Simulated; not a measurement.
## GaAs (F-43m): given cell or relaxed cell?

Wanted: the change of the gap of GaAs (F-43m) on relaxing cell and ions.

Program: an electronic-structure code. Level of theory: PBE, HSE06 and G0W0, plane waves, PAW. Results are calculated unless marked as measured.

**The experiments to reproduce.**

- Gap 1.51 eV: band-edge emission energy from PL (direct gap at Gamma); photoluminescence, 633 nm excitation; 77 K; bulk crystal (MBE GaAs matrix around a thin InAs wetting layer on semi-insulating GaAs (100)) (“Photoluminescence of InAs/GaAs quantum dots under direct two-photon excitation”, 2020, pmc:7331710).

- Gap 1.412 ± 0.01 eV: direct gap E0 at Gamma from ellipsometry; variable-angle spectroscopic ellipsometry, parametric critical-point fit; 300 K; bulk crystal (semi-insulating GaAs(001) reference substrate with native oxide) (“Evidence of valence band perturbations in GaAsN/GaAs(001): A combined variable-angle spectroscopic ellipsometry and modulated photoreflectance investigation”, 2008, arxiv:0805.2212).

- Gap 1.42 eV: fundamental direct gap E0 at Gamma, seen as sharp points in Psi and Delta; spectroscopic ellipsometry; 300 K; bulk crystal (semi-insulating GaAs (100) substrate) (“Ellipsometric study of the Electronic Structure of GaMnAs and LT-GaAs”, 2004, arxiv:cond-mat/0404304).

- Gap 1.418 ± 0.005 eV: direct gap E0 at Gamma from PR; modulated photoreflectance, low-field lineshape fit; 300 K; bulk crystal (semi-insulating GaAs(001) reference substrate) (“Evidence of valence band perturbations in GaAsN/GaAs(001): A combined variable-angle spectroscopic ellipsometry and modulated photoreflectance investigation”, 2008, arxiv:0805.2212).

## Step 1: Set-up

Symmetry: F-43m, No. 216, cubic system. Conventional cell: a = 5.654 Å, b = 5.654 Å, c = 5.654 Å, α = 90.00°, β = 90.00°, γ = 90.00°. Ga has 4 As at 2.45 Å nearest. Nearest to As lie 4 Ga at 2.45 Å. Farther neighbours are not listed.

The cell and positions come from the Crystallography Open Database and are kept as given unless a step says otherwise. The default PAW set here is soft_2. Its files were made with PBE.

## Step 2: PBE bands at the given cell

Levels along a band path, at the cheap level, show where the edges lie and whether the meshes to come will hold them.

This step: DFT, PBE, plane waves, PAW.

The input, input.yaml:

```yaml
crystal:
  lattice:
    - [0.0, 2.82685, 2.82685]
    - [2.82685, 0.0, 2.82685]
    - [2.82685, 2.82685, 0.0]
  atoms:
    - { symbol: Ga, position: [0.0, 0.0, 0.0] }
    - { symbol: As, position: [0.25, 0.25, 0.25] }
kpoints:
  mp_grid: { grid: [8, 8, 8] }
  band_path:
    path:
      - [[0.0, 0.0, 0.0], [-0.5, -0.5, 0.0], [-0.375, -0.375, 0.25]]
      - [[-0.375, 0.0, 0.375], [0.0, 0.0, 0.0], [0.0, 0.0, 0.5], [-0.5, -0.25, 0.25], [-0.5, -0.5, 0.0]]
    npoints: 10
hamiltonian:
  xc: pbe
scf:
  occupations: { method: fermi_dirac, width: 0.02 }
  n_extra_bands: 4
output:
  eigenvalues: true
  write_density: true
  write_potential: true
  elf: true
  volumetric_format: npy
```

On the command line:

```bash
> dft run input.yaml --threads 3 --pin off --max-ram 92160MiB --backend cuda --events-out ev --progress --plain --runs-dir out --devices 1 --max-vram 13GiB  # rebuilt from the run's record
```

Numbers of over 12 decimals in the logs are rounded to 6 here.

The program printed:

```text
scf.n_extra_bands = 4 over 14 filled bands (N_el = 28.0): the run solves 18 bands
GPUs: using 1 of 1 available (devices: 1).
Engine: dft, x86_64-unknown-linux-gnu
Pseudopotentials: kind: paw
Pseudopotential: Ga, paw, valence charge 13, recommended cutoff 420 eV (normal), Ga.paw
Pseudopotential: As, paw, valence charge 15, recommended cutoff 420 eV (normal), As.paw
Functional definition: PBE
  parameter kappa = 0.804
  parameter beta = 0.066725
  exchange = pbe_x(kappa = kappa, mu = beta*pi^2/3)
  correlation = pbe_c(beta = beta)
device memory: the entry about to start is reckoned to put 0.8 GiB on a device that reports 55.9 GiB free (of which the cap on the GPU budget leaves the run 13.0 GiB)
GPU FFT provider: cuFFT
GPU libraries: cuBLAS 13.8.2, cuFFT 12.4.0, cuSOLVER 12.3.4
Crystal: 2 atoms, lattice volume = 45.179 Å³
Basis set: ecut = 420 eV, 893 PW (Γ)
Bands: 18, of which v1, the nominal top of the filled ones, is band 14 counted from 1 (13 counted from 0)
Symmetry: 24 space group operations
Space group: F-43m (ITA 216), of the structure as read, at distance tolerance 3.6e-5 Å
k-points: 29 of 512 (time reversal used)
Non-local potential: Ga, projectors of the file, l = 0: 2, l = 1: 2, l = 2: 3, l = 3: 1
Non-local potential: As, projectors of the file, l = 0: 2, l = 1: 2, l = 2: 3, l = 3: 1
PAW form: soft (Blöchl's): semilocal exchange-correlation on the pseudo side does not see the compensation charge
PAW one-centre angular grid: Ga, 590 points (default); XC on 64 Gauss nodes
PAW one-centre angular grid: As, 590 points (default); XC on 64 Gauss nodes
Initial density: superposition of atomic densities (neutral atoms: chi_scale 0, normalization atom), corrected by the library's trained network
Initial wavefunctions: pseudopotential atomic-orbital guess
GPU buffer pool allocated for 19683 grid points (all kernels)
GPU transforms: local potential and band sums: pruned to the plane-wave sphere, on 25×27×27
Functional: x = pbe(κ = 0.804, μ = 0.219515), c = pbe(β = 0.066725)
SCF iter   1: F=—  HF=-8639.834829 eV  |F-HF|=—  |Δ(HF+E_count)|=         —  Δρ=1.79e-3  dr2=2.41e-3  ethr=1.77e-3  ⟨swp⟩=6.0  Hψ=2458  notcnv=0
preconditioner: auto → none  [insulator: Δε(μ)=0.507 eV  Ē_g=15.490 eV  σ=0.020 eV  W_gap=1.00  n_scr=14 (ndim 8)  ℏωp=23.4 eV  f_vac=0.086  D(μ)=0.00/eV (n_scr^D=0)  ε∞_Penn≈3.3]
SCF iter   2: F=—  HF=-8639.834011 eV  |F-HF|=—  |Δ(HF+E_count)|=   8.18e-4  Δρ=8.49e-4  dr2=2.93e-4  ethr=8.59e-6  ⟨swp⟩=2.0  Hψ=1131  notcnv=0
SCF iter   3: F=—  HF=-8639.833955 eV  |F-HF|=—  |Δ(HF+E_count)|=   5.62e-5  Δρ=2.59e-4  dr2=3.61e-5  ethr=1.05e-6  ⟨swp⟩=2.0  Hψ=831  notcnv=0
SCF iter   4: F=—  HF=-8639.834040 eV  |F-HF|=—  |Δ(HF+E_count)|=   8.50e-5  Δρ=1.34e-4  dr2=1.09e-5  ethr=1.29e-7  ⟨swp⟩=2.2  Hψ=754  notcnv=0
SCF iter   5: F=—  HF=-8639.834047 eV  |F-HF|=—  |Δ(HF+E_count)|=   7.34e-6  Δρ=3.78e-5  dr2=7.18e-7  ethr=3.91e-8  ⟨swp⟩=2.0  Hψ=638  notcnv=0
SCF iter   6: F=-8639.834048 eV  HF=-8639.834048 eV  |F-HF|=2.88e-9  |Δ(HF+E_count)|=   5.18e-7  Δρ=5.80e-6  dr2=2.20e-8  ethr=3.57e-10  ⟨swp⟩=4.0  Hψ=1935  notcnv=0
SCF 1 converged in 6 iterations: F = -8639.834048 eV  dr2 = 2.20e-8
[...]
device memory: the entry about to start is reckoned to put 1.0 GiB on a device that reports 55.8 GiB free (of which the cap on the GPU budget leaves the run 13.0 GiB)
NSCF: frozen V_eff on 62 k-points, pencils in batches of 32, up to order 80
SCF converged after 6 iterations
Free energy (F): -8639.834048 eV
Harris-Foulkes:  -8639.834048 eV  (|F-HF|=2.88e-9)
Internal energy: -8639.834048 eV  (E = F + TS)
E sigma→0 (E₀):  -8639.834048 eV
Fermi energy:    8.452878 eV
--- Per-component energies (eV) ---
  E_band       = -311.945886
  E_kinetic    = 219.488377
  E_local      = -3915.503600  (includes V_loc(G=0)·N_el)
  E_nonlocal   = -245.780639
  E_hartree    = 1973.459660
  E_xc         = -148.501260
  E_vxc        = -137.536837  (∫ρ·V_xc dr)
  E_paw        = -3824.268661  (= ΣΔE_a)
  E_vpaw       = -179.534134  (= ΣTr[D̂ρ^β])
  E_aug_tail   = -0.000138  (compensation charges beyond the density's cutoff)
  E_ewald      = -2698.727786
  E_smearing   = -0.000000  (= −TS)
  E_closure    = -0.000000  (closes the sum)
  Σ components = -8639.834048   (vs F -8639.834048, Δ=0.00e0)
--- Band table (eV; the first three rows and the last of 29) ---
  k-point 0: bands = [... 10 lower, -4.5435, 8.1841, 8.1841, 8.1841, 8.6996, 11.9233, 11.9233, 11.9233]
  k-point 1: bands = [... 10 lower, -4.3607, 6.2225, 7.9485, 7.9485, 9.7759, 12.2707, 12.2707, 12.3830]
  k-point 2: bands = [... 10 lower, -3.8508, 4.0492, 7.5071, 7.5071, 9.6371, 12.7887, 12.7887, 14.1408]
  k-point 28: bands = [... 10 lower, -1.9853, 1.5602, 4.6533, 4.8464, 12.8072, 12.9081, 13.5996, 14.2334]
```

Elapsed: 4.1 s, on 1 × NVIDIA H100 80GB HBM3 (shared by 6 runs) with 3 threads of AMD EPYC 7R13 (Zen 3), shared host; peak memory 0.92 GiB; 3.5 s of CPU time.

The column dr2 measures how far the density is from self-consistency, as an energy; F and HF (Harris–Foulkes) agree once it is small.

Numbers from this step:

```yaml
filled_bands: 14
gap: 0.5155 eV
valence_top_at: Γ
conduction_bottom_at: Γ
least_direct_gap: 0.5155 eV
```

The gap is direct, at Γ.

## Step 3: The relaxed cell

Cell and ions were relaxed with PBE; that run is not shown. It left this cell:

The structure is cubic, space group F-43m (No. 216). Conventional cell: a = 5.744 Å, b = 5.744 Å, c = 5.744 Å, α = 90.00°, β = 90.00°, γ = 90.00°. Ga has 4 As at 2.49 Å nearest. As has 4 Ga at 2.49 Å nearest. Farther neighbours are not listed.

## Step 4: PBE at the relaxed cell

The cell differs from the one that the last finished run ended in (a 3.998 → 4.062 Å, b 3.998 → 4.062 Å, c 3.998 → 4.062 Å).

input.yaml, the sections that differ from step 2:

```yaml
crystal:
  lattice:
    - [0.0, 2.8719809611, 2.8719809611]
    - [2.8719809611, 0.0, 2.8719809611]
    - [2.8719809611, 2.8719809611, 0.0]
  atoms:
    - { symbol: Ga, position: [0.0, 0.0, 0.0] }
    - { symbol: As, position: [0.25, 0.25, 0.25] }
output:
  eigenvalues: true
# kpoints, hamiltonian, scf: as in step 2
```

The program printed:

```text
[...]
GPUs: using 1 of 1 available (devices: 1).
[...]
GPU FFT provider: cuFFT
GPU libraries: cuBLAS 13.8.2, cuFFT 12.4.0, cuSOLVER 12.3.4
Crystal: 2 atoms, lattice volume = 47.378 Å³
Basis set: ecut = 420 eV, 941 PW (Γ)
Bands: 18, of which v1, the nominal top of the filled ones, is band 14 counted from 1 (13 counted from 0)
Symmetry: 24 space group operations
[...]
Fermi energy:    7.647381 eV
[...]
--- Band table (eV; the first three rows and the last of 29) ---
  k-point 0: bands = [... 10 lower, -4.8431, 7.5536, 7.5536, 7.5536, 7.7188, 11.2779, 11.2779, 11.2779]
  k-point 1: bands = [... 10 lower, -4.6731, 5.5609, 7.3352, 7.3352, 8.9216, 11.6047, 11.6047, 11.6628]
  k-point 2: bands = [... 10 lower, -4.1994, 3.5055, 6.9213, 6.9213, 8.8525, 12.1065, 12.1065, 13.2836]
  k-point 28: bands = [... 10 lower, -2.4990, 1.1254, 4.2408, 4.4321, 11.9536, 12.2515, 12.8157, 13.5807]
[key lines of the parts left out:]
SCF converged after 6 iterations
Free energy (F): -8639.855612 eV
```

The job ended after 6.6 s (1 × NVIDIA H100 80GB HBM3 (shared by 6 runs) with 3 threads; peak memory 0.9 GiB).

This step gave:

| Quantity | Value |
| --- | --- |
| gap | 0.1652 eV |
| valence top at | Γ |
| conduction bottom at | Γ |
| least direct gap | 0.1652 eV |

The gap is direct, at Γ.

## Step 5: HSE06 at the relaxed cell

The screened hybrid is the usual rung above semilocal functionals: a quarter of exact exchange, cut off beyond a few ångström.

This step: DFT, HSE06, plane waves, PAW.

input.yaml, the sections that differ from step 4:

```yaml
kpoints:
  mp_grid: { grid: [4, 4, 4] }
  band_path:
    path:
      - [0.0, 0.0, 0.0]
      - [-0.5, -0.5, 0.0]
      - [-0.375, -0.375, 0.25]
      - [-0.375, 0.0, 0.375]
      - [0.0, 0.0, 0.5]
      - [-0.5, -0.25, 0.25]
    npoints: 1
hamiltonian:
  xc: hse06
scf:
  occupations: { method: fixed }
  n_extra_bands: 4
# crystal, output: as in step 4
```

The program printed:

```text
[...]
GPUs: using 1 of 1 available (devices: 1).
[...]
davidson cushion auto → on  (no smearing: the cushion is to keep the highest requested band from converging to the state above it; pin scf.eigensolver.cushion to override)
[...]
GPU FFT provider: cuFFT
GPU libraries: cuBLAS 13.8.2, cuFFT 12.4.0, cuSOLVER 12.3.4
Crystal: 2 atoms, lattice volume = 47.378 Å³
Basis set: ecut = 420 eV, 941 PW (Γ)
[...]
E sigma→0 (E₀):  -8641.445039 eV
Fermi energy:    7.167485 eV
[...]
--- Band table (eV; the first three rows and the last of 8) ---
  k-point 0: bands = [... 10 lower, -6.4086, 7.1675, 7.1675, 7.1675, 8.2408, 11.6827, 11.6827, 11.6827]
  k-point 1: bands = [... 10 lower, -5.7087, 2.8881, 6.4917, 6.4917, 9.2678, 12.5627, 12.5627, 13.8623]
  k-point 2: bands = [... 10 lower, -4.6283, 0.2361, 6.0083, 6.0083, 8.8062, 12.6027, 12.6027, 15.7571]
  k-point 7: bands = [... 10 lower, -3.8156, 0.2147, 3.5779, 3.8072, 12.5665, 12.5999, 13.3906, 14.0018]
[key lines of the parts left out:]
Free energy (F): -8641.445039 eV
```

It took 8.4 s on 1 × NVIDIA H100 80GB HBM3 (shared by 6 runs) with 3 threads; peak memory 1.1 GiB; 11 s of CPU time.

Numbers from this step:

```yaml
gap: 1.073 eV
valence_top_at: Γ
conduction_bottom_at: Γ
least_direct_gap: 1.073 eV
```

The gap stands +0.91 eV against PBE.

## Step 6: G0W0 at the relaxed cell

G0W0 replaces the xc potential by the self-energy, built once from these orbitals. Only a window of levels is corrected, while the sums run over the empty bands that the input names.

This step: G0W0 on PBE, plane waves, PAW.

The input, input.yaml:

```yaml
crystal:
  lattice:
    - [0.0, 2.8719809611, 2.8719809611]
    - [2.8719809611, 0.0, 2.8719809611]
    - [2.8719809611, 2.8719809611, 0.0]
  atoms:
    - { symbol: Ga, position: [0.0, 0.0, 0.0] }
    - { symbol: As, position: [0.25, 0.25, 0.25] }
kpoints:
  mp_grid: { grid: [6, 6, 6] }
hamiltonian:
  xc: pbe
scf:
  occupations: { method: fixed }
gw:
  n_empty_bands: 141
  ecut_chi: 120
  qp_bands: [v2, c2]
  qp_kpoints: band_edges
  screening: { model: contour_deformation }
```

The program printed:

```text
GPUs: using 1 of 1 available (devices: 1).
[...]
GPU FFT provider: cuFFT
GPU libraries: cuBLAS 13.8.2, cuFFT 12.4.0, cuSOLVER 12.3.4
Crystal: 2 atoms, lattice volume = 47.378 Å³
Basis set: ecut = 420 eV, 941 PW (Γ)
Bands: 18, of which v1, the nominal top of the filled ones, is band 14 counted from 1 (13 counted from 0)
Symmetry: 24 space group operations
[...]
k-points: 16 of 216 (time reversal used)
[...]
1    16     11.7964    -7.7780    -4.4697   -12.2820  0.7375    11.8307    11.8307  root
[...]
12    13      5.0465   -15.4268     2.0502   -12.8414  0.7187     4.4934     4.5113  root
    12    14      5.0465   -15.4268     2.0502   -12.8414  0.7187     4.4934     4.5113  root
    12    15      9.1137    -6.6400    -3.7291   -10.1990  0.7685     8.9445     8.9436  root
    12    16      9.2401    -8.0879    -3.7456   -11.7815  0.7613     9.1883     9.1881  root
[key lines of the parts left out:]
SCF converged after 6 iterations
Free energy (F): -8639.835380 eV
Fermi energy:    7.561291 eV
```

Run time: 14 s. Hardware: 1 × NVIDIA H100 80GB HBM3 (shared by 6 runs) with 3 threads; peak memory 1.2 GiB; 21 s of CPU time.

Numbers from this step:

```yaml
bands_summed: 155
rpa_eps_infinity_on_this_mesh_eigenvalues: 995.2, 995.2, 995.2
plane_waves_in_the_screening_matrix: 137
g0w0_gap_on_the_mesh: 0.8716 eV
k_of_the_valence_top: 0, 0, 0
k_of_the_conduction_bottom: 0, 0, 0
starting_gap_on_the_mesh: 0.1627 eV
least_direct_g0w0_gap_on_the_computed_points: 0.8716 eV
```

The gap on the mesh goes from 0.16 eV to 0.87 eV, a correction of +0.71 eV. Between the two edge states, bare exchange in place of the xc potential would open the gap by 5.27 eV, and correlation takes back 4.56 eV.

## Step 7: G0W0 at the given cell

input.yaml, the sections that differ from step 6:

```yaml
crystal:
  lattice:
    - [0.0, 2.82685, 2.82685]
    - [2.82685, 0.0, 2.82685]
    - [2.82685, 2.82685, 0.0]
  atoms:
    - { symbol: Ga, position: [0.0, 0.0, 0.0] }
    - { symbol: As, position: [0.25, 0.25, 0.25] }
gw:
  n_empty_bands: 134
  ecut_chi: 120
  qp_bands: [v2, c2]
  qp_kpoints: band_edges
  screening: { model: contour_deformation }
# kpoints, hamiltonian, scf: as in step 6
```

The program printed:

```text
GPUs: using 1 of 1 available (devices: 1).
[...]
GPU FFT provider: cuFFT
GPU libraries: cuBLAS 13.8.2, cuFFT 12.4.0, cuSOLVER 12.3.4
Crystal: 2 atoms, lattice volume = 45.179 Å³
Basis set: ecut = 420 eV, 893 PW (Γ)
Bands: 18, of which v1, the nominal top of the filled ones, is band 14 counted from 1 (13 counted from 0)
Symmetry: 24 space group operations
[...]
k-points: 16 of 216 (time reversal used)
[...]
6    14      6.5528   -15.9867     1.6614   -13.7997  0.7355     6.0006     6.0272  root ?
[...]
12    13      5.5145   -15.6699     2.0960   -13.0179  0.7207     4.9302     4.9584  root
    12    14      5.5145   -15.6699     2.0960   -13.0179  0.7207     4.9302     4.9584  root
    12    15      9.6578    -6.8746    -3.7199   -10.4497  0.7674     9.5139     9.5130  root
    12    16      9.8514    -8.1811    -3.7554   -11.9064  0.7615     9.8214     9.8213  root
[key lines of the parts left out:]
SCF converged after 6 iterations
Free energy (F): -8639.814013 eV
Fermi energy:    8.191395 eV
```

Run time: 11 s. Hardware: 1 × NVIDIA H100 80GB HBM3 (shared by 6 runs) with 3 threads; peak memory 1.2 GiB.

This step gave:

```yaml
bands_summed: 148
rpa_eps_infinity_on_this_mesh_eigenvalues: 50.64, 50.64, 50.64
plane_waves_in_the_screening_matrix: 137
g0w0_gap_on_the_mesh: 1.281 eV
k_of_the_valence_top: 0, 0, 0
k_of_the_conduction_bottom: 0, 0, 0
starting_gap_on_the_mesh: 0.5135 eV
least_direct_g0w0_gap_on_the_computed_points: 1.281 eV
```

The gap on the mesh goes from 0.51 eV to 1.28 eV, a correction of +0.77 eV. Between the two edge states, bare exchange in place of the xc potential would open the gap by 5.56 eV, and correlation takes back 4.79 eV.

## Step 8: Together

G0W0 rows are gaps on the mesh, lowered by the amount that the mesh misses the start's edges, a rough step that assumes the same correction there.

| level | given cell (eV) | relaxed cell (eV) | change (eV) |
| --- | --- | --- | --- |
| PBE | 0.52 | 0.17 | −0.35 |
| HSE06 | - | 1.07 | - |
| G0W0@PBE | 1.28 | 0.87 | −0.41 |

## Step 9: Results

```
volume change          : +4.9 %
PBE, given cell        : 0.52 eV
PBE, relaxed cell      : 0.17 eV
HSE06, relaxed cell    : 1.07 eV
G0W0@PBE, relaxed cell : 0.87 eV
G0W0@PBE, given cell   : 1.28 eV
known limits           : not at the basis limit; mesh may overstate the screening; no spin-orbit coupling; coarse k mesh
```

Relaxation changes the volume by +4.9 % and the gap by −0.35 eV (PBE) and −0.41 eV (G0W0@PBE). Bands and cutoff are finite, so the gap is not at the basis limit. The miss can reach some tenths of an eV and take either sign; the mesh is an error of its own. The 6×6×6 mesh is coarse for this cell (its supercell is 24 Å along the shortest edge). The RPA ε∞ on it, from the PBE start, is 50.64; such meshes misread the long-range screening, most where the gap is narrow. The RPA ε∞ on this mesh reaches over 25; with a narrow direct gap a coarse mesh can overstate it, and the correction is then too small. The many-body steps are scalar-relativistic: spin-orbit coupling is not in them.

[Paths, hosts, dates, memory and timing lines, banners, echoed tables and standing remarks are left out of the program output.]

[Logs are printed without paths, hosts, clocks, repeated set-up lines and the standing remarks that a program may print on its own settings, such as how far it seeks lower states.]

[Runs of the session that timed out or met a known fault of the program may be left out.]

[Cells called generated may have been cut or substituted from an entry of the Crystallography Open Database or the Materials Project.]

[Hosts, paths, dates, database ids (printed as entryN), source tags and the programs' standing remarks are cut or masked in the printed files.]
